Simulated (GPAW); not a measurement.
# Monolayer T-SnS2, strain -3 %: surface electronic structure, part 3 of 3

How far below the vacuum do the levels of monolayer T-SnS2, strain -3 % lie, and where along the normal do they sit? Spin–orbit coupling is left out of the bands unless a step names it.

GPAW 26.7.0; DFT, PBEsol, PAW datasets of GPAW, plane waves, scalar-relativistic.

So far, gap on the k-mesh (eV): step 2 (relaxing the atoms) 1.45.

## Step 3: Layer-resolved bands, DOS and potential (continued)

Peaks of A(k,E) at the labelled points: for each region the eleven nearest the zero at most, each over 6 % of that point's highest, and the highest may be left out; weight and spread sum the levels within three half widths or 0.3 eV, so near peaks share levels. Peaks of the spectral function, the first 40 of 54 rows:

```csv
point,weight on,E (eV),A (1/eV),weight near the peak,rms spread of levels (eV)
K,total,-4.04,3.579,3,0.171
K,total,-1.06,3.214,2,0
K,total,2.48,1.617,1,0
K,total,5.66,3.192,2,0
K,top,-4.04,1.019,0.895,0.176
K,top,-3.74,0.773,0.895,0.176
K,top,-1.06,1.125,0.701,0
K,top,2.48,0.512,0.317,0
K,top,5.66,0.844,0.528,0
K,middle,-4.04,0.94,0.664,0.129
K,middle,-1.06,0.462,0.285,0
K,middle,2.48,0.497,0.308,0
K,middle,5.66,1.157,0.726,0
Γ,total,-5.48,1.608,1,0
Γ,total,-1.44,1.794,1,0
Γ,total,-0.46,3.865,4,0.21
Γ,total,-0.06,3.845,4,0.21
Γ,total,2.74,1.693,1,0
Γ,total,3.96,1.722,1,0
Γ,total,5.6,3.585,3,0.236
Γ,top,-5.48,0.492,0.306,0
Γ,top,-1.44,0.583,0.323,0
Γ,top,-0.44,1.32,1.414,0.209
Γ,top,-0.06,1.398,1.414,0.209
Γ,top,2.74,0.392,0.229,0
Γ,top,3.96,0.399,0.231,0
Γ,top,5.6,0.677,0.595,0.246
Γ,middle,-5.48,0.529,0.331,0
Γ,middle,-1.44,0.28,0.159,0
Γ,middle,-0.46,0.502,0.446,0.204
Γ,middle,-0.08,0.371,0.446,0.204
Γ,middle,2.74,0.48,0.288,0
Γ,middle,3.96,0.445,0.257,0
Γ,middle,5.58,1.494,0.965,0.096
M,total,-4.96,1.636,1,0
M,total,-2.46,2.697,2,0.091
M,total,-0.9,1.882,2,0.254
M,total,-0.4,1.869,2,0.254
M,total,1.42,1.647,1,0
M,total,4.54,1.703,1,0
```

From the valence-band maximum. Table of planar mean, electrostatic potential by z:

z (Å), planar mean, electrostatic potential (eV) and a bar from the least value:
```
      0.0        6.5 ##############################
      0.5        6.5 ##############################
      1.0        6.5 ##############################
      1.5        6.5 ##############################
      2.0        6.5 ##############################
      2.5        6.5 ##############################
      3.0        6.5 ##############################
      3.5        6.5 ##############################
      4.0        6.5 ##############################
      4.5        6.5 ##############################
      5.0        6.4 ##############################
      5.5        6.4 ##############################
      6.0        6.0 #############################
      6.5        4.4 ###########################
      7.0       -2.9 ##################
      7.5      -13.7 ####
      8.0       -5.1 ###############
      8.5       -9.3 ##########
      9.0      -17.2 
      9.5       -8.0 ############
     10.0       -5.8 ##############
     10.5      -13.6 ####
     11.0       -1.3 ####################
     11.5        4.7 ############################
     12.0        6.1 ##############################
     12.5        6.4 ##############################
     13.0        6.4 ##############################
     13.5        6.5 ##############################
     14.0        6.5 ##############################
     14.5        6.5 ##############################
     15.0        6.5 ##############################
     15.5        6.5 ##############################
     16.0        6.5 ##############################
     16.5        6.5 ##############################
     17.0        6.5 ##############################
     17.5        6.5 ##############################
```

The DOS has structure finer than the step of the table below, so its rows give means over 1 eV, whole bins alone (the curve runs from -22.3 to 6.77 eV). Peaks (eV: height): -20.8: 36.4, -11.2: 4.57, -0.9: 5.10, 5.9: 6.11.

The DOS by E, zero at the valence-band maximum; means over each step:

E (eV), DOS (states/eV/cell) and a bar:
```
      -21       10.0 ##############################
      -20        0.0 
      -19        0.0 
      -18        0.0 
      -17        0.0 
      -16        0.0 
      -15        0.0 
      -14        0.4 #
      -13        0.7 ##
      -12        1.6 #####
      -11        1.4 ####
      -10        0.0 
       -9        0.0 
       -8        0.0 
       -7        1.0 ###
       -6        0.8 ##
       -5        0.8 ##
       -4        1.2 ####
       -3        2.1 ######
       -2        1.5 #####
       -1        3.6 ###########
        0        1.1 ###
        1        0.1 
        2        0.9 ###
        3        1.1 ###
        4        0.1 
        5        1.9 ######
        6        3.8 ###########
```

Electrostatic potential energy averaged over the atom's compensation charge by atom:

```csv
atom,electrostatic potential energy averaged over the atom's compensation charge (eV)
S1,-189
Sn2,-106
S3,-189
```

States with weight above 0.08 nearest the zero at K of the zone, within the window kept, -7.2 to 5.8 eV (levels that the program groups as degenerate share a row):

```csv
E (eV),"weight, total","weight, top","weight, middle"
-4.04,2.00,0.56,0.57
-3.68,1.00,0.34,0.10
-1.06,2.00,0.70,0.28
2.49,1.00,0.32,0.31
5.66,2.00,0.53,0.73
```

States with weight above 0.08 nearest the zero at Γ of the zone, within the window kept, -7.2 to 5.8 eV (levels that the program groups as degenerate share a row):

```csv
E (eV),"weight, total","weight, top","weight, middle"
-5.48,1.00,0.31,0.33
-1.45,1.00,0.32,0.16
-0.46,2.00,0.67,0.27
-0.04,2.00,0.74,0.17
2.75,1.00,0.23,0.29
3.96,1.00,0.23,0.26
5.59,2.00,0.35,0.93
```

States with weight above 0.08 nearest the zero at M of the zone, within the window kept, -7.2 to 5.8 eV (levels that the program groups as degenerate share a row):

```csv
E (eV),"weight, total","weight, top","weight, middle"
-7.10,1.00,0.20,0.40
-4.96,1.00,0.30,0.22
-2.55,1.00,0.32,0.24
-2.37,1.00,0.27,0.26
-0.90,1.00,0.33,0.17
-0.39,1.00,0.40,0.04
1.43,1.00,0.26,0.34
4.55,1.00,0.27,0.21
5.78,1.00,0.30,0.26
5.79,1.00,0.32,0.22
```

The largest force component on a free atom is 0.020 eV/Å, so the atoms are at rest for these settings too.

## Step 4: Results

* ionisation potential: 6.46 eV
* electron affinity (Kohn–Sham): 5.03 eV

**Reading.** The valence top of monolayer T-SnS2, strain -3 % lies 6.46 eV below the vacuum and the lowest empty level 5.03 eV. The gap on the path is indirect, from a point between Γ and M to M. The strain counts from the parent's lattice, not from this functional's own. Spin–orbit coupling is left out, which matters for the heavy atoms here. The affinity uses the Kohn–Sham gap, which is too small, so the true affinity is lower and the true ionisation potential usually higher.

Run times and hardware (GPAW, PBEsol, SnS2, 3 atoms, cutoff 420 eV), all on 2 MPI ranks of Intel Xeon at 2.80GHz (Skylake/Cascade Lake), shared host:

| run | k-mesh | wall time |
| --- | --- | --- |
| relaxation | 6×6×1 | 63 s |
| SCF and bands | 12×12×1 | 1.8 min |

[Logs are printed without paths, hosts, clocks, repeated set-up lines and the standing remarks that a program may print on its own settings, such as how far it seeks lower states.]

[Hosts, paths, dates, database ids (printed as entryN), source tags and the programs' standing remarks are cut or masked in the printed files.]

[Maps of the electrostatic potential energy from the unnamed code leave out the sawtooth potential of an applied field or a dipole correction, so their vacuum need not be flat; work functions include it.]
